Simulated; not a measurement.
# Optical response of a layer of PbO2 (model structure)

A sheet has no bulk dielectric constant, so the results for PbO2 (model structure) are given per area. The structure is a model built here, which may or may not match a known phase.

Program: an electronic-structure code. Level of theory: DFT, PBE, plane-wave PAW, default files, scalar-relativistic, independent-particle optical response without local fields. Results are calculated unless marked as measured.

**1. The starting structure**

The cell holds 3 atoms: 1 Pb and 2 O. Cell: a = 3.309 Å, b = 3.309 Å, c = 27.956 Å, α = 90.0°, β = 90.0°, γ = 60.0°. All Sn replaced by Pb in a single layer of SnO2. Vacuum lies along c. The height across the vacuum is the one that the program set for its solve, not the one typed.

**2. Relaxation**

The structure was built or cut out here, so it is relaxed before any spectrum is computed.

This step: DFT, PBE, plane-wave PAW, default files, scalar-relativistic, relaxation.

input.yaml reads:

```yaml
crystal:
  lattice:
    - [3.30937203, 0.0, 0.0]
    - [1.65468602, 2.86600025, 0.0]
    - [0.0, 0.0, 18.03074667]
  atoms:
    - { symbol: Pb, position: [0.33333333, 0.33333333, 0.5] }
    - { symbol: O, position: [0.0, 0.0, 0.44237743] }
    - { symbol: O, position: [0.66666667, 0.66666667, 0.55762257] }
  periodic: [true, true, false]
kpoints:
  mp_grid: { grid: [9, 9, 1] }
scf:
  occupations: { method: fermi_dirac, width: 0.05 }
hamiltonian:
  xc: pbe
  pseudopotentials: { kind: paw }
output:
  forces: true
  stress: true
relax:
  f_tol: 0.02
  max_steps: 50
  cell: {}
```

The run is started by

```console
dft run input.yaml --threads 4 --pin off --max-ram 8192MiB --backend cpu --events-out ev --progress --plain --runs-dir out
```

Numbers of over 12 decimals in the logs are rounded to 6 here.

Output:

```text
Warning: crystal.periodic: the lattice vector that does not repeat stood 0.000° off the slab's normal, 18.031 Å along it as the deck builds it. The run solves the slab on a vector along the normal, 27.956 Å long, with every atom where it was (on the deck's vector they left 15.95 Å outside them, and the widest stretch free of ions among them is 1.04 Å). A fractional position that the run reports is one of the run's ce [...]
crystal.periodic: the lattice vector that does not repeat stood 0.000° off the slab's normal, 18.031 Å along it as the deck builds it. The run solves the slab on a vector along the normal, 27.956 Å long, with every atom where it was (on the deck's vector they left 15.95 Å outside them, and the widest stretch free of ions among them is 1.04 Å). A fractional position that the run reports is one of the run's cell, which [...]
Engine: dft, x86_64-unknown-linux-gnu
Pseudopotentials: kind: paw
Pseudopotential: Pb, paw, valence charge 14, recommended cutoff 420 eV (normal), Pb.paw
Pseudopotential: O, paw, valence charge 6, recommended cutoff 420 eV (normal), O.paw
Functional definition: PBE
  parameter kappa = 0.804
  parameter beta = 0.066725
  exchange = pbe_x(kappa = kappa, mu = beta*pi^2/3)
  correlation = pbe_c(beta = beta)
Crystal: 3 atoms, lattice volume = 265.152 Å³
Basis set: ecut = 420 eV, 5253 PW (Γ), exchange–correlation on 48×48×384 points (8 copies of the dense FFT grid, shifted against one another)
Bands: 17, of which v1, the nominal top of the filled ones, is band 13 counted from 1 (12 counted from 0)
Symmetry: 12 space group operations
Space group: P-3m1 (ITA 164), of the structure as read, at distance tolerance 6.4e-5 Å
k-points: 12 of 81
Non-local potential: Pb, projectors of the file, l = 0: 2, l = 1: 2, l = 2: 2, l = 3: 2
Non-local potential: O, projectors of the file, l = 0: 2, l = 1: 2, l = 2: 1
PAW form: soft (Blöchl's): semilocal exchange-correlation on the pseudo side does not see the compensation charge
PAW one-centre angular grid: Pb, 590 points (default); XC on 64 Gauss nodes
PAW one-centre angular grid: O, 110 points (default); XC on 64 Gauss nodes
Initial density: superposition of atomic densities (neutral atoms: chi_scale 0, normalization atom), corrected by the library's trained network
Initial wavefunctions: pseudopotential atomic-orbital guess
Functional: x = pbe(κ = 0.804, μ = 0.219515), c = pbe(β = 0.066725)
SCF iter   1: F=—  HF=-13038.299363 eV  |F-HF|=—  |Δ(HF+E_count)|=         —  Δρ=1.39e-3  dr2=4.28e-3  ethr=1.77e-3  ⟨swp⟩=13.4  Hψ=2007  notcnv=0
preconditioner: auto → none  [insulator: Δε(μ)=1.670 eV  Ē_g=16.772 eV  σ=0.050 eV  W_gap=1.00  n_scr=16 (ndim 8)  ℏωp=11.6 eV  f_vac=0.816  D(μ)=0.00/eV (n_scr^D=0)  ε∞_Penn≈1.5]
SCF iter   2: F=—  HF=-13038.300084 eV  |F-HF|=—  |Δ(HF+E_count)|=   7.22e-4  Δρ=8.15e-4  dr2=1.02e-3  ethr=1.64e-5  ⟨swp⟩=4.0  Hψ=729  notcnv=0
SCF iter   3: F=—  HF=-13038.300280 eV  |F-HF|=—  |Δ(HF+E_count)|=   1.95e-4  Δρ=3.53e-4  dr2=1.93e-4  ethr=3.93e-6  ⟨swp⟩=3.8  Hψ=490  notcnv=0
SCF iter   4: F=—  HF=-13038.300441 eV  |F-HF|=—  |Δ(HF+E_count)|=   1.61e-4  Δρ=1.50e-4  dr2=3.84e-5  ethr=7.41e-7  ⟨swp⟩=2.9  Hψ=453  notcnv=0
SCF iter   5: F=—  HF=-13038.300476 eV  |F-HF|=—  |Δ(HF+E_count)|=   3.49e-5  Δρ=3.86e-5  dr2=2.77e-6  ethr=1.48e-7  ⟨swp⟩=3.4  Hψ=445  notcnv=0
SCF iter   6: F=-13038.300486 eV  HF=-13038.300485 eV  |F-HF|=2.55e-7  |Δ(HF+E_count)|=   9.19e-6  Δρ=3.52e-6  dr2=3.72e-8  ethr=3.85e-10  ⟨swp⟩=7.2  Hψ=1484  notcnv=0
SCF 1 converged in 6 iterations: F = -13038.300486 eV  dr2 = 3.72e-8
  greatest PAW one-centre occupation: 0.988 electrons in one spin orbital (limit 2), on the Pb atom at site 0 (counted from 0), in its partial waves of l = 2
relax step   1: F+E_penalty+E_count = -13038.30048568 eV  Δ(F+E_penalty+E_count) = +0.000e0 eV  max|allowed force component| = 8.318e-1 eV/Å  Δτ_max = 0.0000 Å  P = +6.693 N/m  Ω = 265.152 Å³  fix = [c, alpha, beta]  reactions: c +0.000 N/m  (6 SCF iters, dr2 threshold 1.00e-7 eV, accepted)
Crystal: 3 atoms, lattice volume = 279.370 Å³
Basis set: ecut = 420 eV, 5469 PW (Γ), exchange–correlation on 48×48×384 points (8 copies of the dense FFT grid, shifted against one another)
Initial density: handed on by an earlier stage of this run
Initial wavefunctions: those handed on with the density
iter 1 solved again at ethr=3.39e-4 eV; its pass at ethr=3.10e-3 eV (dr2=8.80e-2 eV) is discarded
SCF iter   1: F=—  HF=-13038.448126 eV  |F-HF|=—  |Δ(HF+E_count)|=         —  Δρ=6.28e-3  dr2=9.15e-2  ethr=3.39e-4  ⟨swp⟩=2.5  Hψ=1862  notcnv=0
preconditioner: auto → none  [insulator: Δε(μ)=1.278 eV  Ē_g=16.226 eV  σ=0.050 eV  W_gap=1.00  n_scr=16 (ndim 8)  ℏωp=11.3 eV  f_vac=0.816  D(μ)=0.00/eV (n_scr^D=0)  ε∞_Penn≈1.5]
SCF iter   2: F=—  HF=-13038.431951 eV  |F-HF|=—  |Δ(HF+E_count)|=   1.62e-2  Δρ=3.80e-3  dr2=3.09e-2  ethr=3.39e-4  ⟨swp⟩=3.2  Hψ=462  notcnv=0
SCF iter   3: F=—  HF=-13038.423772 eV  |F-HF|=—  |Δ(HF+E_count)|=   8.18e-3  Δρ=8.31e-4  dr2=8.61e-4  ethr=1.19e-4  ⟨swp⟩=3.4  Hψ=562  notcnv=0
SCF iter   4: F=—  HF=-13038.423816 eV  |F-HF|=—  |Δ(HF+E_count)|=   4.43e-5  Δρ=2.50e-4  dr2=5.89e-5  ethr=3.31e-6  ⟨swp⟩=3.6  Hψ=443  notcnv=0
SCF iter   5: F=—  HF=-13038.423857 eV  |F-HF|=—  |Δ(HF+E_count)|=   4.10e-5  Δρ=2.50e-5  dr2=7.91e-7  ethr=2.26e-7  ⟨swp⟩=3.2  Hψ=417  notcnv=0
SCF iter   6: F=-13038.423858 eV  HF=-13038.423858 eV  |F-HF|=2.06e-8  |Δ(HF+E_count)|=   6.80e-7  Δρ=4.57e-6  dr2=5.34e-8  ethr=1.15e-9  ⟨swp⟩=8.2  Hψ=1137  notcnv=0
SCF 2 converged in 6 iterations: F = -13038.423858 eV  dr2 = 5.34e-8
  greatest PAW one-centre occupation: 0.987 electrons in one spin orbital (limit 2), on the Pb atom at site 0 (counted from 0), in its partial waves of l = 2
relax step   2: F+E_penalty+E_count = -13038.42385789 eV  Δ(F+E_penalty+E_count) = -1.234e-1 eV  max|allowed force component| = 3.442e-2 eV/Å  Δτ_max = 0.0270 Å  P = +0.505 N/m  Ω = 279.370 Å³  energy of the carried Pulay correction = -7.511e-3 eV  fix = [c, alpha, beta]  reactions: c +0.000 N/m  (6 SCF iters, dr2 threshold 3.00e-7 eV, accepted)
Crystal: 3 atoms, lattice volume = 281.218 Å³
Basis set: ecut = 420 eV, 5493 PW (Γ), exchange–correlation on 48×48×384 points (8 copies of the dense FFT grid, shifted against one another)
iter 1 solved again at ethr=2.10e-6 eV; its pass at ethr=3.10e-3 eV (dr2=5.45e-4 eV) is discarded
SCF iter   1: F=—  HF=-13038.423922 eV  |F-HF|=—  |Δ(HF+E_count)|=         —  Δρ=4.33e-4  dr2=5.61e-4  ethr=2.10e-6  ⟨swp⟩=4.2  Hψ=1760  notcnv=0
preconditioner: auto → none  [insulator: Δε(μ)=1.299 eV  Ē_g=16.261 eV  σ=0.050 eV  W_gap=1.00  n_scr=16 (ndim 8)  ℏωp=11.3 eV  f_vac=0.815  D(μ)=0.00/eV (n_scr^D=0)  ε∞_Penn≈1.5]
SCF iter   2: F=—  HF=-13038.423815 eV  |F-HF|=—  |Δ(HF+E_count)|=   1.06e-4  Δρ=3.04e-4  dr2=1.67e-4  ethr=2.10e-6  ⟨swp⟩=3.3  Hψ=403  notcnv=0
SCF iter   3: F=—  HF=-13038.423789 eV  |F-HF|=—  |Δ(HF+E_count)|=   2.67e-5  Δρ=8.84e-5  dr2=1.34e-5  ethr=6.42e-7  ⟨swp⟩=3.5  Hψ=414  notcnv=0
SCF iter   4: F=—  HF=-13038.423788 eV  |F-HF|=—  |Δ(HF+E_count)|=   9.55e-7  Δρ=2.74e-5  dr2=8.03e-7  ethr=5.14e-8  ⟨swp⟩=3.2  Hψ=446  notcnv=0
SCF iter   5: F=-13038.423788 eV  HF=-13038.423788 eV  |F-HF|=1.21e-8  |Δ(HF+E_count)|=   3.49e-7  Δρ=3.02e-6  dr2=1.21e-8  ethr=1.15e-9  ⟨swp⟩=7.3  Hψ=1040  notcnv=0
SCF 3 converged in 5 iterations: F = -13038.423788 eV  dr2 = 1.21e-8
relax step   3: F+E_penalty+E_count = -13038.42378811 eV  Δ(F+E_penalty+E_count) = +6.978e-5 eV  max|allowed force component| = 2.313e-2 eV/Å  Δτ_max = 0.0042 Å  P = +0.040 N/m  Ω = 281.218 Å³  energy of the carried Pulay correction = -8.458e-3 eV  fix = [c, alpha, beta]  reactions: c +0.000 N/m  (5 SCF iters, dr2 threshold 3.00e-7 eV, accepted)
[...]
relax step   4: F+E_penalty+E_count = -13038.42389091 eV  Δ(F+E_penalty+E_count) = -1.028e-4 eV  max|allowed force component| = 2.723e-3 eV/Å  Δτ_max = 0.0029 Å  P = -0.005 N/m  Ω = 281.125 Å³  energy of the carried Pulay correction = -8.411e-3 eV  fix = [c, alpha, beta]  reactions: c -0.000 N/m  (5 SCF iters, dr2 threshold 3.34e-8 eV, accepted)
[...]
relax step   5: F+E_penalty+E_count = -13038.43613656 eV  Δ(F+E_penalty+E_count) = -1.225e-2 eV  max|allowed force component| = 1.607e-3 eV/Å  Δτ_max = 0.0000 Å  P = +0.222 N/m  Ω = 281.125 Å³  fix = [c, alpha, beta]  reactions: c +0.000 N/m  stress off target by 2.22e-1 N/m on what of the cell is left free  SCF on the basis re-selected at this cell (its energy is not comparable with the rows above)  (7 SCF iters)
[...]
relax step   6: F+E_penalty+E_count = -13038.43592222 eV  Δ(F+E_penalty+E_count) = +2.143e-4 eV  max|allowed force component| = 3.760e-4 eV/Å  Δτ_max = 0.0028 Å  P = +0.022 N/m  Ω = 282.062 Å³  energy of the carried Pulay correction = -4.754e-4 eV  fix = [c, alpha, beta]  reactions: c +0.000 N/m  (5 SCF iters, dr2 threshold 8.48e-8 eV, accepted)
iter 1 solved again at ethr=5.93e-8 eV; its pass at ethr=3.10e-3 eV (dr2=1.54e-5 eV) is discarded
SCF iter   1: F=—  HF=-13038.436177 eV  |F-HF|=—  |Δ(HF+E_count)|=         —  Δρ=2.05e-5  dr2=7.99e-8  ethr=5.93e-8  ⟨swp⟩=7.2  Hψ=2980  notcnv=0
preconditioner: auto → none  [insulator: Δε(μ)=1.287 eV  Ē_g=16.229 eV  σ=0.050 eV  W_gap=1.00  n_scr=16 (ndim 8)  ℏωp=11.3 eV  f_vac=0.815  D(μ)=0.00/eV (n_scr^D=0)  ε∞_Penn≈1.5]
SCF iter   2: F=—  HF=-13038.436315 eV  |F-HF|=—  |Δ(HF+E_count)|=   1.38e-4  Δρ=9.99e-6  dr2=2.08e-8  ethr=3.07e-10  ⟨swp⟩=4.2  Hψ=578  notcnv=0
SCF iter   3: F=—  HF=-13038.436378 eV  |F-HF|=—  |Δ(HF+E_count)|=   6.35e-5  Δρ=3.35e-6  dr2=1.61e-8  ethr=7.98e-11  ⟨swp⟩=3.9  Hψ=497  notcnv=0
SCF iter   4: F=—  HF=-13038.436386 eV  |F-HF|=—  |Δ(HF+E_count)|=   7.17e-6  Δρ=6.70e-7  dr2=2.14e-10  ethr=6.18e-11  ⟨swp⟩=3.7  Hψ=456  notcnv=0
SCF iter   5: F=-13038.436387 eV  HF=-13038.436387 eV  |F-HF|=1.33e-7  |Δ(HF+E_count)|=   1.26e-6  Δρ=1.15e-7  dr2=9.29e-12  ethr=1.00e-12  ⟨swp⟩=8.8  Hψ=1734  notcnv=0
SCF 7 converged in 5 iterations: F = -13038.436387 eV  dr2 = 9.29e-12
relax step   7: F+E_penalty+E_count = -13038.43638693 eV  Δ(F+E_penalty+E_count) = -4.647e-4 eV  max|allowed force component| = 4.333e-4 eV/Å  Δτ_max = 0.0000 Å  P = +0.026 N/m  Ω = 282.062 Å³  fix = [c, alpha, beta]  reactions: c +0.000 N/m  stress off target by 2.57e-2 N/m on what of the cell is left free  SCF on the basis re-selected at this cell (its energy is not comparable with the rows above)  (5 SCF iters)
basis re-selected at this cell: Δ(F+E_penalty+E_count) = -4.647e-4 eV, ΔP = +0.003 N/m vs the last step (what re-selecting the basis moved, of the pressure what is left beyond the Pulay correction that the steps carried, after the strain that the cell walked since its last selection, with what the two solves' SCF thresholds leave and, on support functions, any second-order correction that the steps lacked; it is no m [...]
SCF converged after 5 iterations
Free energy (F): -13038.436387 eV
Harris-Foulkes:  -13038.436387 eV  (|F-HF|=1.33e-7)
Internal energy: -13038.436386 eV  (E = F + TS)
E sigma→0 (E₀):  -13038.436387 eV
Entropy (-TS):   -0.000001 eV (-0.000 meV/atom)
Fermi energy:    -7.360127 eV
--- Per-component energies (eV) ---
  E_band       = -449.366251
  E_kinetic    = 637.329703
  E_local      = -37910.575810  (includes V_loc(G=0)·N_el)
  E_nonlocal   = 451.104949
  E_hartree    = 18554.774032
  E_xc         = -363.148398
  E_vxc        = -314.666234  (∫ρ·V_xc dr)
  E_paw        = -10731.707966  (= ΣΔE_a)
  E_vpaw       = -422.111499  (= ΣTr[D̂ρ^β])
  E_aug_tail   = 0.004720  (compensation charges beyond the density's cutoff)
  E_ewald      = 16323.782385
  E_smearing   = -0.000001  (= −TS)
  E_closure    = 0.000000  (closes the sum)
  Σ components = -13038.436387   (vs F -13038.436387, Δ=0.00e0)
--- Forces (eV/Å), atoms counted from 1 ---
  atom   1  Pb    -0.00000000     0.00000000     0.00000000
  atom   2  O      0.00000000     0.00000000     0.00043328
  atom   3  O      0.00000000    -0.00000000    -0.00043328
  max |Σ_I F_I| component: 9.25e-18 eV/Å
--- 2D stress c σ (N/m, compression-positive) ---
        0.025709       0.000000      -0.000000
        0.000000       0.025709      -0.000000
       -0.000000      -0.000000       0.000000
  P = ½ c Tr σ = 0.0257 N/m
--- Relaxed structure (5 steps of the walk, 5 accepted, 2 SCFs on fresh bases) ---
  F+E_penalty+E_count = -13038.43638693 eV   max|allowed force component| = 4.333e-4 eV/Å   (the final SCF, on the basis selected at the relaxed cell)
  cell:  # Å, volume = 282.0617 Å³
    - [3.413264, -2.9773757958471755e-9, 0]
    - [1.706632, 2.955973, 0]
    - [0, 0, 27.955912]
  atoms:
    - { symbol: Pb, position: [0.333333, 0.333333, 0.322485] }
    - { symbol: O, position: [0, 0, 0.284500] }
    - { symbol: O, position: [0.666667, 0.666667, 0.360471] }
```

It took 8.5 s on 4 threads of Intel Xeon Platinum 8488C (Sapphire Rapids), shared host; peak memory 0.6 GiB; 21 s of CPU time.

With the open boundary the program solves in a cell lengthened to 28.0 Å along the normal; volumes below are of that cell.

Relaxation path:

```csv
step,energy less that of the first step (eV),largest force component (eV/Å),volume (Å³)
1,0.0000,0.8318,265.15
2,-0.1234,0.0344,279.37
3,-0.1233,0.0231,281.22
4,-0.1234,0.0027,281.12
5*,-0.1357,0.0016,281.12
6,-0.1354,0.0004,282.06
7*,-0.1359,0.0004,282.06
```

Relaxation steps marked * repeat the geometry before them on a plane-wave basis chosen anew for their cell, so energy and pressure can jump there.

The run keeps the 12 symmetry operations that it works with, so distortions that break them were not tested.

```csv
cell as run,before,after,change
a (Å),3.309,3.413,+3.1 %
b (Å),3.309,3.413,+3.1 %
```

The atoms that moved most (Å, along periodic axes as changes of fractional coordinates times the final cell, across vacuum about the mean position):

```csv
atom,dx,dy,dz,length
O3,0.000,0.000,0.023,0.023
O2,0.000,0.000,-0.023,0.023
```

The relaxed structure:

```xyz
3
Lattice="3.4133 0.0000 0.0000 1.7066 2.9560 0.0000 0.0000 0.0000 27.9559" Properties=species:S:1:pos:R:3
Pb    1.7066    0.9853    9.0154
O     0.0000    0.0000    7.9534
O     3.4133    1.9706   10.0773
```

The relaxation ends with a largest force component of 4.3e-4 eV/Å.

**3. Ground state and bands**

First the ground state: is it a metal or has it a gap?

This step: DFT, PBE, plane-wave PAW, default files, scalar-relativistic, ground state.

The cell differs from the one that the last finished run ended in (c 27.956 → 17.120 Å).

input.yaml reads:

```yaml
crystal:
  lattice:
    - [3.4132639558, -3.0e-09, 0.0]
    - [1.7066319805, 2.9559732941, 0.0]
    - [0.0, 0.0, 17.12]
  atoms:
    - { symbol: Pb, position: [0.3333333333, 0.3333333333, 0.5] }
    - { symbol: O, position: [0.0, 0.0, 0.4379714786] }
    - { symbol: O, position: [0.6666666667, 0.6666666667, 0.5620285214] }
kpoints:
  mp_grid: { grid: [9, 9, 1] }
  band_path:
    path:
      - [0.0, 0.0, 0.0]
      - [0.0, -0.5, 0.0]
      - [0.33333333, -0.33333333, 0.0]
      - [0.0, 0.0, 0.0]
    npoints: 20
scf:
  occupations: { method: fermi_dirac, width: 0.05 }
  n_extra_bands: 7
hamiltonian:
  xc: pbe
  pseudopotentials: { kind: paw }
output:
  forces: true
  stress: true
  populations: true
  write_bands: true
```

Output:

```text
[...]
Crystal: 3 atoms, lattice volume = 172.733 Å³
Basis set: ecut = 420 eV, 3381 PW (Γ), exchange–correlation on 48×48×240 points (8 copies of the dense FFT grid, shifted against one another)
Bands: 20, of which v1, the nominal top of the filled ones, is band 13 counted from 1 (12 counted from 0)
Symmetry: 12 space group operations
[...]
k-points: 12 of 81
[...]
SCF iter   1: F=—  HF=-13038.434004 eV  |F-HF|=—  |Δ(HF+E_count)|=         —  Δρ=1.61e-3  dr2=3.21e-3  ethr=1.77e-3  ⟨swp⟩=8.1  Hψ=1572  notcnv=0  defer=4
[...]
SCF iter   7: F=-13038.436398 eV  HF=-13038.436398 eV  |F-HF|=2.13e-9  |Δ(HF+E_count)|=   1.03e-7  Δρ=4.31e-7  dr2=1.23e-10  ethr=9.77e-11  ⟨swp⟩=7.0  Hψ=1104  notcnv=0
SCF 1 converged in 7 iterations: F = -13038.436398 eV  dr2 = 1.23e-10
[...]
NSCF: frozen V_eff on 61 k-points
SCF converged after 7 iterations
an eigenvalue changed by more than its tolerance at an iteration that met the thresholds in force, so the SCF went on 1 time: the last check found none over its tolerance
Free energy (F): -13038.436398 eV
[...]
Internal energy: -13038.436397 eV  (E = F + TS)
E sigma→0 (E₀):  -13038.436397 eV
Entropy (-TS):   -0.000001 eV (-0.000 meV/atom)
Fermi energy:    -3.479848 eV
[...]
--- Forces (eV/Å), atoms counted from 1 ---
  atom   1  Pb    -0.00000000    -0.00000000     0.00000000
  atom   2  O      0.00000000     0.00000000     0.00029434
  atom   3  O     -0.00000000    -0.00000000    -0.00029434
  max |Σ_I F_I| component: 2.31e-18 eV/Å
--- Stress (GPa, compression-positive) ---
        0.014922       0.000000      -0.000000
        0.000000       0.014922      -0.000000
       -0.000000      -0.000000      -0.001376
  P = ⅓ Tr σ = 0.0095 GPa (0.095 kbar)
--- Band table (eV; the first three rows and the last of 12) ---
  k-point 0: bands = [... 9 lower, -5.3600, -4.7358, -4.5493, -4.5493, -2.9234, 0.9649, 3.5151, 3.7998, ... 3 higher]
  k-point 1: bands = [... 9 lower, -5.5344, -4.9193, -4.5350, -4.5227, -2.5141, 1.3593, 3.6471, 4.0195, ... 3 higher]
  k-point 2: bands = [... 9 lower, -5.9523, -5.1469, -4.4645, -4.4552, -1.7353, 2.1083, 3.8140, 4.6668, ... 3 higher]
  k-point 11: bands = [... 9 lower, -7.1149, -6.4066, -4.2925, -4.2925, -0.4391, 4.6429, 4.9739, 4.9739, ... 3 higher]
--- Löwdin populations: 3 sites ---
  site symbol       q [e]
     0     Pb     12.4734
     1      O      6.6884
     2      O      6.6884
  spilling = 0.005765 (of n_electrons = 26.000000)
```

Elapsed: 1.6 s, on 4 threads; peak memory 0.52 GiB; 5.5 s of CPU time.

This step gave:

* free energy: -13038.4364 eV
* Fermi energy: -3.480 eV
* gap by band count: 1.287 eV
* electrons: 26
* symmetry operations: 12
* gap on the path: 1.285 eV
* least direct gap on the path: 1.626 eV

There is a gap, 1.28 eV on the path, so no carriers' term is needed.

The electronic bands at the labelled points (eV, zero at the Fermi level; v1 is the highest filled band, c1 the lowest empty one):

```csv
point,v4,v3,v2,v1,c1,c2,c3,c4
Γ,-1.88,-1.26,-1.07,-1.07,0.56,4.45,7.00,7.28
halfway,-2.59,-1.70,-0.97,-0.94,1.92,5.72,7.34,8.33
M,-3.24,-1.82,-0.88,-0.76,2.52,5.99,8.52,10.17
halfway,-3.47,-2.25,-0.94,-0.73,2.79,6.79,8.46,9.74
K,-3.63,-2.93,-0.81,-0.81,3.04,8.12,8.45,8.45
halfway,-2.78,-1.74,-1.12,-0.87,2.19,6.29,7.16,8.58
Γ,-1.88,-1.26,-1.07,-1.07,0.56,4.45,7.00,7.28
```

The electronic bands as a text plot (rows in eV, shown from -7.7 to 6.6 only):

```
    6.3 |                 +++++++++                ++++
    5.7 |        +++++++++                             ++
    5.1 |     +++                                        ++++
    4.5 |+++++                                               ++++
    3.9 |
    3.3 |                              ++++
    2.7 |               +++++++++++++++    ++++++++
    2.1 |          +++++                           +++++
    1.5 |      ++++                                     ++
    0.9 |  ++++                                           +++++
    0.3 |++                                                    ++
   -0.3 |
   -0.9 |********************************************************
   -1.4 |************                                ************
   -2.0 |********    ***************            *****    ********
   -2.6 |      ********             ***** ******   *******
   -3.2 |          *** *************     *   ***********
   -3.8 |             ****         ****************
   -4.4 |                 *********
   -5.0 |***                                                   **
   -5.6 |   *****                                        ******
   -6.2 |        ***                                  ***
   -6.8 |           ****                          ****
   -7.4 |               **************************
         Γ                   M           K                      Γ
```

(Part 1 of 2 ends here.)

[Logs are printed without paths, hosts, clocks, repeated set-up lines and the standing remarks that a program may print on its own settings, such as how far it seeks lower states.]

[Hosts, paths, dates, database ids (printed as entryN), source tags and the programs' standing remarks are cut or masked in the printed files.]
